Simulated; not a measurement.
# Preparing Li5SbO5 (C2/m) as a host crystal

Before any defect goes in: Li5SbO5 (C2/m) at rest, and how it screens a charge.

Program: an electronic-structure code. Level of theory: plane-wave PAW DFT, PBEsol; relaxation of the host's cell and atoms, in the first sound run; inputs show where later runs differ. Results are calculated unless marked as measured.

**1. The starting structure**

It takes space group C2/m (No. 12, monoclinic). Conventional cell: a = 9.651 Å, b = 4.003 Å, c = 5.782 Å, α = 90.00°, β = 108.91°, γ = 90.00°. Li has 5 O at 1.93 to 2.35 Å nearest. Li has 4 O at 1.95 to 2.11 Å nearest. Nearest to Li lie 5 O at 2.00 to 2.22 Å. Nearest to Sb lie 6 O at 1.97 to 2.00 Å. O has 5 Li at 1.93 to 2.04 Å and 1 Sb at 1.97 Å nearest. O has 2 Sb at 2.00 Å and 4 Li at 2.22 to 2.35 Å nearest. Farther neighbours and most contacts between anions are not listed.

**2. Host cell relaxation**

Cell and atoms are relaxed together, until forces and stress fall under their thresholds.

The input, cell/input.yaml:

```yaml
crystal:
  lattice:
    - [4.8252962, -2.0017245, 0.0]
    - [4.8252962, 2.0017245, 0.0]
    - [-1.8742464, 0.0, 5.4701275]
  atoms:
    - { symbol: Li, position: [0.28698224, 0.28698224, 0.65604101] }
    - { symbol: Li, position: [0.0, 0.0, 0.5] }
    - { symbol: Li, position: [0.68897968, 0.68897968, 0.8593545] }
    - { symbol: Li, position: [0.31102032, 0.31102032, 0.1406455] }
    - { symbol: Li, position: [0.71301776, 0.71301776, 0.34395899] }
    - { symbol: Sb, position: [0.0, 0.0, 0.0] }
    - { symbol: O, position: [0.14507959, 0.14507959, 0.82634035] }
    - { symbol: O, position: [0.5, 0.5, 0.0] }
    - { symbol: O, position: [0.84249536, 0.84249536, 0.681695] }
    - { symbol: O, position: [0.15750464, 0.15750464, 0.318305] }
    - { symbol: O, position: [0.85492041, 0.85492041, 0.17365965] }
basis:
  ecutwfc: 420
  xc_grid: 2
hamiltonian:
  xc: pbesol
kpoints:
  mp_grid: { grid: [8, 8, 5] }
scf:
  occupations: { method: fixed }
  max_iter: 100
relax:
  f_tol: 0.005
  max_steps: 60
  cell: {}
output:
  forces: true
  stress: true
checkpoint:
  write: "../cell.run"
  compress: false
  write_wavefunctions: false
  write_every: 100000
```

On the command line:

```
$ dft run input.yaml --threads 8 --pin off --max-ram 17899MiB --backend cpu --events-out ev --progress --plain --runs-dir out
```

Numbers of over 12 decimals in the logs are rounded to 6 here.

The program printed:

```text
[... repeated set-up lines and file paths are left out, and long positions are rounded to six places ...]
Engine: dft, aarch64-unknown-linux-gnu
Pseudopotentials: kind: paw
Pseudopotential: Li, paw, valence charge 3, recommended cutoff 420 eV (normal), Li.paw
Pseudopotential: Sb, paw, valence charge 15, recommended cutoff 420 eV (normal), Sb.paw
Pseudopotential: O, paw, valence charge 6, recommended cutoff 420 eV (normal), O.paw
Functional definition: PBEsol
  exchange = pbesol_x
  correlation = pbesol_c
Crystal: 11 atoms, lattice volume = 105.671 Å³
Basis set: ecut = 420 eV, 2085 PW (Γ), exchange–correlation on 72×72×80 points (8 copies of the dense FFT grid, shifted against one another)
Bands: 41, of which v1, the nominal top of the filled ones, is band 30 counted from 1 (29 counted from 0)
Symmetry: 4 space group operations
Space group: C2/m (ITA 12), of the structure as read, at distance tolerance 4.7e-5 Å
k-points: 93 of 320
Non-local potential: Li, projectors of the file, l = 0: 3, l = 1: 2, l = 2: 1
Non-local potential: Sb, projectors of the file, l = 0: 2, l = 1: 2, l = 2: 2, l = 3: 2
Non-local potential: O, projectors of the file, l = 0: 2, l = 1: 2, l = 2: 1
PAW form: soft (Blöchl's): semilocal exchange-correlation on the pseudo side does not see the compensation charge
PAW frozen core: Sb, regenerated for the run's functional, and the local potential with it (the file was generated under x = pbe(κ = 0.804, μ = 0.219515), c = pbe(β = 0.066725))
PAW frozen core: O, regenerated for the run's functional, and the local potential with it (the file was generated under x = pbe(κ = 0.804, μ = 0.219515), c = pbe(β = 0.066725))
PAW one-centre angular grid: Li, 110 points (default); XC on 64 Gauss nodes
PAW one-centre angular grid: Sb, 590 points (default); XC on 64 Gauss nodes
PAW one-centre angular grid: O, 110 points (default); XC on 64 Gauss nodes
Initial density: superposition of atomic densities (neutral atoms: chi_scale 0, normalization atom), corrected by the library's trained network
Initial wavefunctions: pseudopotential atomic-orbital guess
Functional: x = pbesol(κ = 0.804, μ = 0.123457), c = pbesol(β = 0.046)
SCF iter   1: F=—  HF=-10235.656469 eV  |F-HF|=—  |Δ(HF+E_count)|=         —  Δρ=1.31e-2  dr2=1.42e-1  ethr=1.77e-3  ⟨swp⟩=4.5  Hψ=14430  notcnv=0  defer=827
preconditioner: auto → Resta (q_TF=auto, 2.483 Å⁻¹)  ε∞=3.3  [insulator: Δε(μ)=3.154 eV  Ē_g=15.093 eV  n_scr=24 (ndim 8)  ℏωp=22.8 eV  f_vac=0.088  ε∞_Penn≈3.3]
SCF iter   2: F=—  HF=-10235.613973 eV  |F-HF|=—  |Δ(HF+E_count)|=   4.25e-2  Δρ=2.31e-3  dr2=2.21e-3  ethr=2.37e-4  ⟨swp⟩=2.0  Hψ=5841  notcnv=0  defer=837
SCF iter   3: F=—  HF=-10235.613204 eV  |F-HF|=—  |Δ(HF+E_count)|=   7.69e-4  Δρ=9.48e-4  dr2=4.91e-4  ethr=3.69e-6  ⟨swp⟩=2.0  Hψ=6271  notcnv=0  defer=651
automatic band count: iteration 3 solves 39 bands in place of 41: the levels show a gap, and the empty bands left out lie too high to hold charge; the band table lists the bands solved (type scf.n_extra_bands for more)
SCF iter   4: F=—  HF=-10235.613190 eV  |F-HF|=—  |Δ(HF+E_count)|=   1.47e-5  Δρ=5.24e-4  dr2=2.28e-4  ethr=8.19e-7  ⟨swp⟩=2.0  Hψ=6277  notcnv=0  defer=643
SCF iter   5: F=—  HF=-10235.613156 eV  |F-HF|=—  |Δ(HF+E_count)|=   3.32e-5  Δρ=1.17e-4  dr2=1.26e-5  ethr=3.79e-7  ⟨swp⟩=2.0  Hψ=4638  notcnv=0  defer=415
SCF iter   6: F=—  HF=-10235.613200 eV  |F-HF|=—  |Δ(HF+E_count)|=   4.36e-5  Δρ=2.98e-5  dr2=8.37e-7  ethr=2.10e-8  ⟨swp⟩=2.0  Hψ=4592  notcnv=0  defer=357
SCF iter   7: F=—  HF=-10235.613200 eV  |F-HF|=—  |Δ(HF+E_count)|=   4.05e-7  Δρ=2.16e-5  dr2=4.25e-7  ethr=1.67e-10  ⟨swp⟩=5.0  Hψ=12702  notcnv=0
SCF iter   8: F=-10235.613200 eV  HF=-10235.613200 eV  |F-HF|=1.48e-8  |Δ(HF+E_count)|=   1.76e-8  Δρ=3.61e-6  dr2=1.69e-8  ethr=1.67e-10  ⟨swp⟩=3.0  Hψ=13172  notcnv=0
SCF 1 converged in 8 iterations: F = -10235.613200 eV  dr2 = 1.69e-8
  greatest PAW one-centre occupation: 1.000 electrons in one spin orbital (limit 2), on the Li atom at site 3 (counted from 0), in its partial waves of l = 0
relax step   1: F+E_penalty+E_count = -10235.61320039 eV  Δ(F+E_penalty+E_count) = +0.000e0 eV  max|allowed force component| = 1.370e-1 eV/Å  Δτ_max = 0.0000 Å  P = +1.593 GPa  Ω = 105.671 Å³  (8 SCF iters, dr2 threshold 1.00e-7 eV, accepted)
[... the SCF cycles and remarks between the steps are left out from here to the last step ...]
relax step   2: F+E_penalty+E_count = -10235.61648438 eV  Δ(F+E_penalty+E_count) = -3.284e-3 eV  max|allowed force component| = 2.639e-2 eV/Å  Δτ_max = 0.0043 Å  P = +0.530 GPa  Ω = 106.334 Å³  energy of the carried Pulay correction = -2.582e-3 eV  (6 SCF iters, dr2 threshold 1.10e-6 eV, accepted)
relax step   3: F+E_penalty+E_count = -10235.61575971 eV  Δ(F+E_penalty+E_count) = +7.247e-4 eV  max|allowed force component| = 1.520e-2 eV/Å  Δτ_max = 0.0028 Å  P = -0.000 GPa  Ω = 106.806 Å³  energy of the carried Pulay correction = -4.412e-3 eV  (5 SCF iters, dr2 threshold 1.10e-6 eV, accepted)
relax step   4: F+E_penalty+E_count = -10235.61577051 eV  Δ(F+E_penalty+E_count) = -1.080e-5 eV  max|allowed force component| = 1.056e-2 eV/Å  Δτ_max = 0.0037 Å  P = -0.043 GPa  Ω = 106.842 Å³  energy of the carried Pulay correction = -4.550e-3 eV  (7 SCF iters, dr2 threshold 1.59e-8 eV, accepted)
relax step   5: F+E_penalty+E_count = -10235.61585533 eV  Δ(F+E_penalty+E_count) = -8.482e-5 eV  max|allowed force component| = 3.011e-3 eV/Å  Δτ_max = 0.0022 Å  P = -0.012 GPa  Ω = 106.828 Å³  energy of the carried Pulay correction = -4.496e-3 eV  (6 SCF iters, dr2 threshold 2.60e-8 eV, accepted)
relax step   6: F+E_penalty+E_count = -10235.62056152 eV  Δ(F+E_penalty+E_count) = -4.706e-3 eV  max|allowed force component| = 2.993e-3 eV/Å  Δτ_max = 0.0000 Å  P = +0.059 GPa  Ω = 106.828 Å³  stress off target by 9.30e-2 GPa  SCF on the basis re-selected at this cell (its energy is not comparable with the rows above)  (6 SCF iters)
relax step   7: F+E_penalty+E_count = -10235.62035508 eV  Δ(F+E_penalty+E_count) = +2.064e-4 eV  max|allowed force component| = 9.493e-4 eV/Å  Δτ_max = 0.0006 Å  P = +0.001 GPa  Ω = 106.885 Å³  energy of the carried Pulay correction = -2.230e-4 eV  (5 SCF iters, dr2 threshold 2.16e-8 eV, accepted)
iter 1 solved again at ethr=4.84e-8 eV; its pass at ethr=3.10e-3 eV (dr2=2.91e-5 eV) is discarded
SCF iter   1: F=—  HF=-10235.620549 eV  |F-HF|=—  |Δ(HF+E_count)|=         —  Δρ=2.68e-5  dr2=3.12e-8  ethr=4.84e-8  ⟨swp⟩=3.0  Hψ=23446  notcnv=0  defer=834
SCF iter   2: F=—  HF=-10235.620596 eV  |F-HF|=—  |Δ(HF+E_count)|=   4.72e-5  Δρ=1.35e-5  dr2=9.73e-9  ethr=5.20e-11  ⟨swp⟩=2.7  Hψ=6541  notcnv=0  defer=819
SCF iter   3: F=—  HF=-10235.620599 eV  |F-HF|=—  |Δ(HF+E_count)|=   2.16e-6  Δρ=5.01e-6  dr2=3.18e-9  ethr=1.62e-11  ⟨swp⟩=2.0  Hψ=4542  notcnv=0  defer=819
SCF iter   4: F=—  HF=-10235.620599 eV  |F-HF|=—  |Δ(HF+E_count)|=   3.26e-7  Δρ=6.63e-7  dr2=5.12e-10  ethr=5.30e-12  ⟨swp⟩=2.0  Hψ=4606  notcnv=0  defer=819
SCF iter   5: F=—  HF=-10235.620599 eV  |F-HF|=—  |Δ(HF+E_count)|=   2.18e-9  Δρ=5.09e-7  dr2=1.43e-10  ethr=1.00e-12  ⟨swp⟩=2.0  Hψ=4781  notcnv=0  defer=819
SCF iter   6: F=-10235.620599 eV  HF=-10235.620599 eV  |F-HF|=3.64e-11  |Δ(HF+E_count)|=   2.87e-9  Δρ=1.77e-7  dr2=2.50e-11  ethr=1.00e-12  ⟨swp⟩=4.1  Hψ=11577  notcnv=0
SCF 8 converged in 6 iterations: F = -10235.620599 eV  dr2 = 2.50e-11
relax step   8: F+E_penalty+E_count = -10235.62059889 eV  Δ(F+E_penalty+E_count) = -2.438e-4 eV  max|allowed force component| = 9.450e-4 eV/Å  Δτ_max = 0.0000 Å  P = +0.003 GPa  Ω = 106.885 Å³  stress off target by 8.22e-3 GPa  SCF on the basis re-selected at this cell (its energy is not comparable with the rows above)  (6 SCF iters)
basis re-selected at this cell: Δ(F+E_penalty+E_count) = -2.438e-4 eV, ΔP = +0.002 GPa vs the last step (what re-selecting the basis moved, of the pressure what is left beyond the Pulay correction that the steps carried, after the strain that the cell walked [...]
SCF converged after 6 iterations
Free energy (F): -10235.620599 eV
Harris-Foulkes:  -10235.620599 eV  (|F-HF|=3.64e-11)
Internal energy: -10235.620599 eV  (E = F + TS)
E sigma→0 (E₀):  -10235.620599 eV
Fermi energy:    5.010213 eV
--- Per-component energies (eV) ---
  E_band       = -634.628911
  E_kinetic    = 1204.001569
  E_local      = -4519.559310  (includes V_loc(G=0)·N_el)
  E_nonlocal   = 450.277341
  E_hartree    = 1809.585391
  E_xc         = -560.089865
  E_vxc        = -640.343008  (∫ρ·V_xc dr)
  E_paw        = -5369.884271  (= ΣΔE_a)
  E_vpaw       = -748.188561  (= ΣTr[D̂ρ^β])
  E_aug_tail   = 0.012292  (compensation charges beyond the density's cutoff)
  E_ewald      = -3250.472043
  E_core_change = 0.508297  (= ΣΔE_core)
  E_smearing   = -0.000000  (= −TS)
  E_closure    = -0.000000  (closes the sum)
  Σ components = -10235.620599   (vs F -10235.620599, Δ=0.00e0)
--- Forces (eV/Å), atoms counted from 1 ---
  atom   1  Li    -0.00044694     0.00000000     0.00037597
  atom   2  Li     0.00000000     0.00000000     0.00000000
  atom   3  Li     0.00022068    -0.00000000     0.00078711
  atom   4  Li    -0.00022068     0.00000000    -0.00078711
  atom   5  Li     0.00044694    -0.00000000    -0.00037597
  atom   6  Sb    -0.00000000     0.00000000     0.00000000
  atom   7  O     -0.00043344     0.00000000    -0.00094498
  atom   8  O      0.00000000     0.00000000     0.00000000
  atom   9  O     -0.00002042    -0.00000000    -0.00062366
  atom  10  O      0.00002042     0.00000000     0.00062366
  atom  11  O      0.00043344    -0.00000000     0.00094498
  max |Σ_I F_I| component: 3.25e-19 eV/Å
--- Stress (GPa, compression-positive) ---
        0.002676       0.000000       0.001487
        0.000000       0.008222      -0.000000
        0.001486      -0.000000      -0.001506
  P = ⅓ Tr σ = 0.0031 GPa (0.031 kbar)
--- Relaxed structure (6 steps of the walk, 6 accepted, 2 SCFs on fresh bases) ---
  F+E_penalty+E_count = -10235.62059889 eV   max|allowed force component| = 9.450e-4 eV/Å   (the final SCF, on the basis selected at the relaxed cell)
  cell:  # Å, volume = 106.8850 Å³
    - [4.836260, -2.014288, -0.002135]
    - [4.836260, 2.014288, -0.002135]
    - [-1.880925, -3.707624776331391e-18, 5.486825]
  atoms:
    - { symbol: Li, position: [0.288323, 0.288323, 0.657093] }
    - { symbol: Li, position: [1.3877787807814457e-17, 1.3877787807814457e-17, 0.5] }
    - { symbol: Li, position: [0.688548, 0.688548, 0.860028] }
    - { symbol: Li, position: [0.311452, 0.311452, 0.139972] }
    - { symbol: Li, position: [0.711677, 0.711677, 0.342907] }
    - { symbol: Sb, position: [0, 0, 0] }
    - { symbol: O, position: [0.145027, 0.145027, 0.825762] }
    - { symbol: O, position: [0.5, 0.5, 0.0] }
    - { symbol: O, position: [0.842089, 0.842089, 0.681462] }
    - { symbol: O, position: [0.157911, 0.157911, 0.318538] }
    - { symbol: O, position: [0.854973, 0.854973, 0.174238] }
```

Elapsed: 16 s, on 8 threads of Arm Neoverse V2, shared host; peak memory 0.78 GiB.

The steps of the relaxation:

| step | energy less that of the first step (eV) | largest force component (eV/Å) | pressure (GPa) | volume (Å³) |
| --- | --- | --- | --- | --- |
| 1 | 0.0000 | 0.1370 | 1.59 | 105.67 |
| 2 | -0.0033 | 0.0264 | 0.53 | 106.33 |
| 3 | -0.0026 | 0.0152 | 0.00 | 106.81 |
| 4 | -0.0026 | 0.0106 | -0.04 | 106.84 |
| 5 | -0.0027 | 0.0030 | -0.01 | 106.83 |
| 6 | -0.0074 | 0.0030 | 0.06 | 106.83 |
| 7 | -0.0072 | 0.0009 | 0.00 | 106.88 |
| 8* | -0.0074 | 0.0009 | 0.00 | 106.88 |

Relaxation steps marked * repeat the geometry before them on a plane-wave basis chosen anew for their cell, so energy and pressure can jump there. The log counts 2 steps on a newly chosen plane-wave basis, not all of them marked here; energy and pressure can jump at such steps.

The run keeps the 4 symmetry operations that it works with, so distortions that break them were not tested.

| cell as run | before | after | change |
| --- | --- | --- | --- |
| a (Å) | 5.224 | 5.239 | +0.3 % |
| b (Å) | 5.224 | 5.239 | +0.3 % |
| c (Å) | 5.782 | 5.800 | +0.3 % |
| α (°) | 107.42 | 107.44 | +0.0 % |
| β (°) | 107.42 | 107.44 | +0.0 % |
| γ (°) | 45.06 | 45.22 | +0.4 % |
| volume (Å³/atom) | 9.61 | 9.72 | +1.1 % |

The atoms that moved most (Å, as changes of fractional coordinates times the final cell):

| atom | dx | dy | dz | length |
| --- | --- | --- | --- | --- |
| Li1 | 0.011 | 0.000 | 0.006 | 0.012 |
| Li5 | -0.011 | 0.000 | -0.006 | 0.012 |
| Li4 | 0.005 | 0.000 | -0.004 | 0.007 |
| Li3 | -0.005 | 0.000 | 0.004 | 0.007 |

This step gave:

- pressure: 0.003131 GPa

The relaxation ends with a largest force component of 9.4e-4 eV/Å and a pressure of 0.00 GPa.

[end of part 1 of 3]

[Logs are printed without paths, hosts, clocks, repeated set-up lines and the standing remarks that a program may print on its own settings, such as how far it seeks lower states.]

[Hosts, paths, dates, database ids (printed as entryN), source tags and the programs' standing remarks are cut or masked in the printed files.]

[Runs of the host that timed out are not shown.]

[For some hosts the program warned that the k-mesh of the response run may be too coarse for force constants and the static dielectric constant; such warnings are not always shown.]
